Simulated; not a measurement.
# Preparing SiO2 (P4_2/mnm) as a host crystal, part 2 of 3

Aim: the runs on the perfect crystal SiO2 (P4_2/mnm) that a defect calculation needs first.

Plane-wave PAW DFT, r2SCAN; relaxation of the host's cell and atoms; PAW set soft_1 (the session's first sound run).

So far. Step 3 (Dielectric tensors of the host): The principal values of the electronic dielectric tensor are 3.41, 3.41 and 3.58. The principal values of the static dielectric tensor are 9.01, 11.60 and 11.60.

## Step 5: Self-consistent run

This step: plane-wave PAW DFT, r2SCAN; single point of the defect-free supercell, a test of its k-points; PAW set soft_1.

System of this step: SiO2 (P4_2/mnm). The cell holds 96 atoms: 32 Si and 64 O. Cell: a = 9.926 Å, b = 9.926 Å, c = 11.836 Å, α = 53.4°, β = 53.4°, γ = 73.2°.

pristine.sampling/input.yaml reads:

```yaml
crystal:
  lattice:
    - [0.0, 8.3695907132, 5.3368094992]
    - [8.3695907132, 0.0, 5.3368094992]
    - [8.3695907132, 8.3695907132, 0.0]
  atoms:
    - { symbol: Si, position: [0.0, 0.0, 0.0] }
    - { symbol: Si, position: [0.25, 0.25, 0.25] }
    - { symbol: Si, position: [0.125, 0.125, 0.125] }
    - { symbol: Si, position: [0.375, 0.375, 0.375] }
    - { symbol: O, position: [0.0, 0.0, 0.1530516746] }
    - { symbol: O, position: [0.25, 0.25, 0.4030516747] }
    - { symbol: O, position: [0.0, 0.0, 0.3469483253] }
    - { symbol: O, position: [0.25, 0.25, 0.0969483254] }
    - { symbol: O, position: [0.0280516746, 0.2219483254, 0.375] }
    - { symbol: O, position: [0.2780516747, 0.4719483254, 0.125] }
    - { symbol: O, position: [0.2219483254, 0.0280516746, 0.375] }
    - { symbol: O, position: [0.4719483254, 0.2780516747, 0.125] }
    - { symbol: Si, position: [0.0, 0.0, 0.5] }
    - { symbol: Si, position: [0.25, 0.25, 0.75] }
    - { symbol: Si, position: [0.125, 0.125, 0.625] }
    - { symbol: Si, position: [0.375, 0.375, 0.875] }
    - { symbol: O, position: [0.0, 0.0, 0.6530516746] }
    - { symbol: O, position: [0.25, 0.25, 0.9030516746] }
    - { symbol: O, position: [0.0, 0.0, 0.8469483254] }
    - { symbol: O, position: [0.25, 0.25, 0.5969483254] }
    - { symbol: O, position: [0.0280516746, 0.2219483254, 0.875] }
    - { symbol: O, position: [0.2780516747, 0.4719483254, 0.625] }
    - { symbol: O, position: [0.2219483254, 0.0280516746, 0.875] }
    - { symbol: O, position: [0.4719483254, 0.2780516747, 0.625] }
    - { symbol: Si, position: [0.0, 0.5, 0.0] }
    - { symbol: Si, position: [0.25, 0.75, 0.25] }
    - { symbol: Si, position: [0.125, 0.625, 0.125] }
    - { symbol: Si, position: [0.375, 0.875, 0.375] }
    - { symbol: O, position: [0.0, 0.5, 0.1530516746] }
    - { symbol: O, position: [0.25, 0.75, 0.4030516747] }
[... 60 atom lines left out ...]
    - { symbol: O, position: [0.5, 0.5, 0.8469483254] }
    - { symbol: O, position: [0.75, 0.75, 0.5969483254] }
    - { symbol: O, position: [0.5280516746, 0.7219483254, 0.875] }
    - { symbol: O, position: [0.7780516746, 0.9719483254, 0.625] }
    - { symbol: O, position: [0.7219483254, 0.5280516746, 0.875] }
    - { symbol: O, position: [0.9719483254, 0.7780516746, 0.625] }
basis:
  ecutwfc: 500
  xc_grid: 2
hamiltonian:
  xc: r2scan
  pseudopotentials: { kind: paw, paw: { folder: soft_1 } }
kpoints:
  mp_grid: { grid: [1, 1, 1], shift: [0.25, 0.25, 0.25] }
scf:
  occupations: { method: fermi_dirac, width: 0.01 }
  max_iter: 80
```

Run with:

```
$ dft run input.yaml --threads 8 --pin off --max-ram 22609MiB --backend cpu --events-out ev --progress --plain --runs-dir out
```

Numbers of over 12 decimals in the logs are rounded to 6 here.

The program printed:

```text
[...]
Crystal: 96 atoms, lattice volume = 747.688 Å³
Basis set: ecut = 500 eV, 18959 PW (Γ), exchange–correlation on 150×150×180 points (8 copies of the dense FFT grid, shifted against one another)
Bands: 352, of which v1, the nominal top of the filled ones, is band 256 counted from 1 (255 counted from 0)
Symmetry: 64 space group operations
k-points: 1
[...]
SCF iter   1: F=—  HF=-56966.755505 eV  |F-HF|=—  |Δ(HF+E_count)|=         —  Δρ=1.47e-1  dr2=1.34e2  dr2_τ=1.78e1  ethr=3.10e-3  ⟨swp⟩=8.0  Hψ=1840  notcnv=0  defer=32
[...]
SCF iter   8: F=-56949.168099 eV  HF=-56949.168099 eV  |F-HF|=7.26e-9  |Δ(HF+E_count)|=   6.53e-7  Δρ=2.49e-6  dr2=3.65e-8  dr2_τ=3.48e-9  ethr=1.46e-10  ⟨swp⟩=3.0  Hψ=749  notcnv=0
SCF 1 converged in 8 iterations: F = -56949.168099 eV  dr2 = 3.65e-8
[...]
SCF converged after 8 iterations
Free energy (F): -56949.168099 eV
[...]
Internal energy: -56949.168099 eV  (E = F + TS)
E sigma→0 (E₀):  -56949.168099 eV
Fermi energy:    13.459019 eV
[...]
```

Wall time 9 s (8 threads of Arm Neoverse V2, shared host); peak memory 2.2 GiB; 45 s of CPU time.

This step gave:

| Quantity | Value |
| --- | --- |
| energy over dense mesh | 0.003548 eV/atom |

## Step 6: Defect free supercell relaxed from its symmetric sites

This cell, the one that will hold the defects, is built from the relaxed host. Its coarser k-points can move the atoms a little, so it is relaxed from the symmetric sites, as the reference for the test of stability.

This step: plane-wave PAW DFT, r2SCAN; relaxation of the defect-free supercell from its symmetric sites; PAW set soft_1.

pristine.symmetric/input.yaml, as its differences from pristine.sampling/input.yaml of step 5:

```diff
@@ -54 +54,12 @@
   max_iter: 80
+output:
+  forces: true
+relax:
+  f_tol: 0.01
+  max_steps: 60
+  escape_saddle: false
+checkpoint:
+  write: "../pristine.symmetric.run"
+  compress: false
+  write_wavefunctions: false
+  write_every: 100000
```

The program printed:

```text
[...]
Crystal: 96 atoms, lattice volume = 747.688 Å³
Basis set: ecut = 500 eV, 18959 PW (Γ), exchange–correlation on 150×150×180 points (8 copies of the dense FFT grid, shifted against one another)
Bands: 352, of which v1, the nominal top of the filled ones, is band 256 counted from 1 (255 counted from 0)
Symmetry: 64 space group operations
k-points: 1
[...]
SCF iter   1: F=—  HF=-56966.755506 eV  |F-HF|=—  |Δ(HF+E_count)|=         —  Δρ=1.47e-1  dr2=1.34e2  dr2_τ=1.78e1  ethr=3.10e-3  ⟨swp⟩=8.0  Hψ=1840  notcnv=0  defer=32
[...]
SCF iter   8: F=-56949.168099 eV  HF=-56949.168099 eV  |F-HF|=7.13e-9  |Δ(HF+E_count)|=   6.47e-7  Δρ=2.47e-6  dr2=3.72e-8  dr2_τ=3.52e-9  ethr=4.88e-10  ⟨swp⟩=4.0  Hψ=1002  notcnv=0
SCF 1 converged in 8 iterations: F = -56949.168099 eV  dr2 = 3.72e-8
[...]
relax step   1: F+E_penalty+E_count = -56949.16809917 eV  Δ(F+E_penalty+E_count) = +0.000e0 eV  max|allowed force component| = 2.517e-2 eV/Å  Δτ_max = 0.0000 Å  (8 SCF iters, dr2 threshold 2.50e-6 eV, accepted)
[...]
relax step   2: F+E_penalty+E_count = -56949.16872910 eV  Δ(F+E_penalty+E_count) = -6.299e-4 eV  max|allowed force component| = 1.700e-2 eV/Å  Δτ_max = 0.0003 Å  (4 SCF iters, accepted)
SCF iter   1: F=—  HF=-56949.168704 eV  |F-HF|=—  |Δ(HF+E_count)|=         —  Δρ=2.20e-4  dr2=2.54e-4  dr2_τ=1.40e-3  ethr=4.98e-7  ⟨swp⟩=2.0  Hψ=614  notcnv=0  defer=32
[...]
SCF iter   4: F=-56949.169265 eV  HF=-56949.169265 eV  |F-HF|=2.76e-8  |Δ(HF+E_count)|=   4.34e-7  Δρ=4.83e-6  dr2=9.32e-8  dr2_τ=9.57e-9  ethr=1.95e-11  ⟨swp⟩=4.0  Hψ=1069  notcnv=0
SCF 3 converged in 4 iterations: F = -56949.169265 eV  dr2 = 9.32e-8
relax step   3: F+E_penalty+E_count = -56949.16926516 eV  Δ(F+E_penalty+E_count) = -5.361e-4 eV  max|allowed force component| = 1.585e-4 eV/Å  Δτ_max = 0.0007 Å  (4 SCF iters, accepted)
[...]
SCF iter   2: F=-56949.169265 eV  HF=-56949.169265 eV  |F-HF|=1.38e-8  |Δ(HF+E_count)|=   2.48e-8  Δρ=2.72e-6  dr2=3.10e-8  dr2_τ=2.92e-9  ethr=1.81e-11  ⟨swp⟩=3.0  Hψ=866  notcnv=0
SCF 4 converged in 2 iterations: F = -56949.169265 eV  dr2 = 3.10e-8
SCF converged after 2 iterations
Free energy (F): -56949.169265 eV
[...]
Internal energy: -56949.169265 eV  (E = F + TS)
E sigma→0 (E₀):  -56949.169265 eV
Fermi energy:    13.460183 eV
[...]
--- Forces (eV/Å), atoms counted from 1 ---
  atom   1  Si     0.00000000     0.00000000     0.00000000
  atom   2  Si     0.00000000     0.00000000     0.00000000
  atom   3  Si    -0.00000000    -0.00000000    -0.00000000
  atom   4  Si     0.00000000     0.00000000    -0.00000000
  atom   5  O     -0.00015561    -0.00015561     0.00003958
  atom   6  O     -0.00015561    -0.00015561     0.00003958
  atom   7  O      0.00015561     0.00015561    -0.00003958
  atom   8  O      0.00015561     0.00015561    -0.00003958
  atom   9  O     -0.00009562     0.00009562     0.00000000
  atom  10  O     -0.00009562     0.00009562     0.00000000
  atom  11  O      0.00009562    -0.00009562     0.00000000
  atom  12  O      0.00009562    -0.00009562    -0.00000000
  atom  13  Si     0.00000000    -0.00000000    -0.00000000
  atom  14  Si     0.00000000    -0.00000000     0.00000000
  atom  15  Si    -0.00000000     0.00000000     0.00000000
  atom  16  Si    -0.00000000     0.00000000    -0.00000000
  atom  17  O     -0.00015561    -0.00015561     0.00003958
  atom  18  O     -0.00015561    -0.00015561     0.00003958
  atom  19  O      0.00015561     0.00015561    -0.00003958
  atom  20  O      0.00015561     0.00015561    -0.00003958
  atom  21  O     -0.00009562     0.00009562    -0.00000000
  atom  22  O     -0.00009562     0.00009562    -0.00000000
  atom  23  O      0.00009562    -0.00009562    -0.00000000
  atom  24  O      0.00009562    -0.00009562    -0.00000000
  atom  25  Si     0.00000000    -0.00000000     0.00000000
  atom  26  Si     0.00000000     0.00000000     0.00000000
  atom  27  Si     0.00000000    -0.00000000    -0.00000000
  atom  28  Si    -0.00000000    -0.00000000     0.00000000
  atom  29  O     -0.00015561    -0.00015561     0.00003958
  atom  30  O     -0.00015561    -0.00015561     0.00003958
  atom  31  O      0.00015561     0.00015561    -0.00003958
  atom  32  O      0.00015561     0.00015561    -0.00003958
  atom  33  O     -0.00009562     0.00009562     0.00000000
  atom  34  O     -0.00009562     0.00009562     0.00000000
  atom  35  O      0.00009562    -0.00009562     0.00000000
  atom  36  O      0.00009562    -0.00009562     0.00000000
  atom  37  Si     0.00000000     0.00000000     0.00000000
  atom  38  Si     0.00000000     0.00000000     0.00000000
  atom  39  Si    -0.00000000    -0.00000000     0.00000000
  atom  40  Si     0.00000000    -0.00000000     0.00000000
[...]
atom  85  Si    -0.00000000     0.00000000    -0.00000000
  atom  86  Si    -0.00000000     0.00000000    -0.00000000
  atom  87  Si    -0.00000000     0.00000000     0.00000000
  atom  88  Si     0.00000000    -0.00000000    -0.00000000
  atom  89  O     -0.00015561    -0.00015561     0.00003958
  atom  90  O     -0.00015561    -0.00015561     0.00003958
  atom  91  O      0.00015561     0.00015561    -0.00003958
  atom  92  O      0.00015561     0.00015561    -0.00003958
  atom  93  O     -0.00009562     0.00009562     0.00000000
  atom  94  O     -0.00009562     0.00009562    -0.00000000
  atom  95  O      0.00009562    -0.00009562    -0.00000000
  atom  96  O      0.00009562    -0.00009562     0.00000000
  max |Σ_I F_I| component: 1.10e-18 eV/Å
--- Relaxed structure (3 steps of the walk, 3 accepted, 0 SCFs on fresh bases) ---
  F+E_penalty+E_count = -56949.16926516 eV   max|allowed force component| = 1.585e-4 eV/Å
  atoms:
    - { symbol: Si, position: [-3.392085012329942e-19, -3.457867330311381e-19, 0] }
    - { symbol: Si, position: [0.250000, 0.250000, 0.25] }
    - { symbol: Si, position: [0.125000, 0.125000, 0.125] }
    - { symbol: Si, position: [0.375000, 0.375000, 0.375000] }
    - { symbol: O, position: [8.04263955929305e-6, 8.04263955929305e-6, 0.153131] }
    - { symbol: O, position: [0.250008, 0.250008, 0.403131] }
    - { symbol: O, position: [-8.042639559290261e-6, -8.042639559290261e-6, 0.346869] }
    - { symbol: O, position: [0.249992, 0.249992, 0.096869] }
    - { symbol: O, position: [0.028140, 0.221860, 0.375000] }
    - { symbol: O, position: [0.278140, 0.471860, 0.125000] }
    - { symbol: O, position: [0.221860, 0.028140, 0.375000] }
    - { symbol: O, position: [0.471860, 0.278140, 0.125000] }
    - { symbol: Si, position: [-3.4249761713206615e-19, -3.4249761713206615e-19, 0.5] }
    - { symbol: Si, position: [0.250000, 0.250000, 0.75] }
    - { symbol: Si, position: [0.125000, 0.125000, 0.625000] }
    - { symbol: Si, position: [0.375000, 0.375000, 0.875000] }
    - { symbol: O, position: [8.042639559293048e-6, 8.042639559293048e-6, 0.653131] }
    - { symbol: O, position: [0.250008, 0.250008, 0.903131] }
    - { symbol: O, position: [-8.042639559290261e-6, -8.042639559290261e-6, 0.846869] }
    - { symbol: O, position: [0.249992, 0.249992, 0.596869] }
    - { symbol: O, position: [0.028140, 0.221860, 0.875] }
    - { symbol: O, position: [0.278140, 0.471860, 0.625] }
    - { symbol: O, position: [0.221860, 0.028140, 0.875] }
    - { symbol: O, position: [0.471860, 0.278140, 0.625] }
    - { symbol: Si, position: [-2.7755575615628914e-17, 0.5, 2.7755575615628914e-17] }
    - { symbol: Si, position: [0.250000, 0.75, 0.250000] }
    - { symbol: Si, position: [0.125, 0.625000, 0.125] }
    - { symbol: Si, position: [0.375000, 0.875, 0.375000] }
    - { symbol: O, position: [8.042639559224796e-6, 0.500008, 0.153131] }
    - { symbol: O, position: [0.250008, 0.750008, 0.403131] }
    - { symbol: O, position: [-8.042639559280307e-6, 0.499992, 0.346869] }
    - { symbol: O, position: [0.249992, 0.749992, 0.096869] }
    - { symbol: O, position: [0.028140, 0.721860, 0.375000] }
    - { symbol: O, position: [0.278140, 0.971860, 0.125000] }
    - { symbol: O, position: [0.221860, 0.528140, 0.375000] }
    - { symbol: O, position: [0.471860, 0.778140, 0.125000] }
    - { symbol: Si, position: [-2.7755575615628914e-17, 0.5, 0.5] }
    - { symbol: Si, position: [0.250000, 0.75, 0.75] }
    - { symbol: Si, position: [0.125000, 0.625, 0.625] }
    - { symbol: Si, position: [0.375, 0.875000, 0.875000] }
    - { symbol: O, position: [8.042639559335818e-6, 0.500008, 0.653131] }
    - { symbol: O, position: [0.250008, 0.750008, 0.903131] }
    - { symbol: O, position: [-8.042639559280307e-6, 0.499992, 0.846869] }
    - { symbol: O, position: [0.249992, 0.749992, 0.596869] }
    - { symbol: O, position: [0.028140, 0.721860, 0.875] }
    - { symbol: O, position: [0.278140, 0.971860, 0.625000] }
    - { symbol: O, position: [0.221860, 0.528140, 0.875] }
    - { symbol: O, position: [0.471860, 0.778140, 0.625000] }
    - { symbol: Si, position: [0.5, -2.7755575615628914e-17, 2.7755575615628914e-17] }
    - { symbol: Si, position: [0.75, 0.250000, 0.250000] }
    - { symbol: Si, position: [0.625000, 0.125, 0.125] }
    - { symbol: Si, position: [0.875, 0.375000, 0.375000] }
    - { symbol: O, position: [0.500008, 8.042639559224796e-6, 0.153131] }
    - { symbol: O, position: [0.750008, 0.250008, 0.403131] }
    - { symbol: O, position: [0.499992, -8.042639559280307e-6, 0.346869] }
    - { symbol: O, position: [0.749992, 0.249992, 0.096869] }
    - { symbol: O, position: [0.528140, 0.221860, 0.375000] }
    - { symbol: O, position: [0.778140, 0.471860, 0.125000] }
    - { symbol: O, position: [0.721860, 0.028140, 0.375000] }
    - { symbol: O, position: [0.971860, 0.278140, 0.125000] }
    - { symbol: Si, position: [0.5, -2.7755575615628914e-17, 0.5] }
    - { symbol: Si, position: [0.75, 0.250000, 0.75] }
    - { symbol: Si, position: [0.625, 0.125000, 0.625] }
    - { symbol: Si, position: [0.875000, 0.375, 0.875000] }
[...]
- { symbol: Si, position: [0.500000, 0.500000, 5.551115123125783e-17] }
    - { symbol: Si, position: [0.750000, 0.750000, 0.250000] }
    - { symbol: Si, position: [0.625000, 0.625000, 0.125] }
    - { symbol: Si, position: [0.875000, 0.875000, 0.375000] }
[...]
- { symbol: O, position: [0.528140, 0.721860, 0.375000] }
    - { symbol: O, position: [0.778140, 0.971860, 0.125000] }
    - { symbol: O, position: [0.721860, 0.528140, 0.375000] }
    - { symbol: O, position: [0.971860, 0.778140, 0.125000] }
    - { symbol: Si, position: [0.500000, 0.500000, 0.5] }
    - { symbol: Si, position: [0.750000, 0.750000, 0.750000] }
    - { symbol: Si, position: [0.625000, 0.625000, 0.625000] }
    - { symbol: Si, position: [0.875000, 0.875000, 0.875000] }
    - { symbol: O, position: [0.500008, 0.500008, 0.653131] }
    - { symbol: O, position: [0.750008, 0.750008, 0.903131] }
    - { symbol: O, position: [0.499992, 0.499992, 0.846869] }
    - { symbol: O, position: [0.749992, 0.749992, 0.596869] }
    - { symbol: O, position: [0.528140, 0.721860, 0.875000] }
    - { symbol: O, position: [0.778140, 0.971860, 0.625000] }
    - { symbol: O, position: [0.721860, 0.528140, 0.875000] }
    - { symbol: O, position: [0.971860, 0.778140, 0.625000] }
```

Wall time 27 s (8 threads); peak memory 2.2 GiB.

Hardly anything moved in the relaxation; the energy changed by under 0.2 meV an atom.

[end of part 2 of 3]

[Logs are printed without paths, hosts, clocks, repeated set-up lines and the standing remarks that a program may print on its own settings, such as how far it seeks lower states.]

[Hosts, paths, dates, database ids (printed as entryN), source tags and the programs' standing remarks are cut or masked in the printed files.]

[Runs of the host that timed out are not shown.]

[For some hosts the program warned that the k-mesh of the response run may be too coarse for force constants and the static dielectric constant; such warnings are not always shown.]
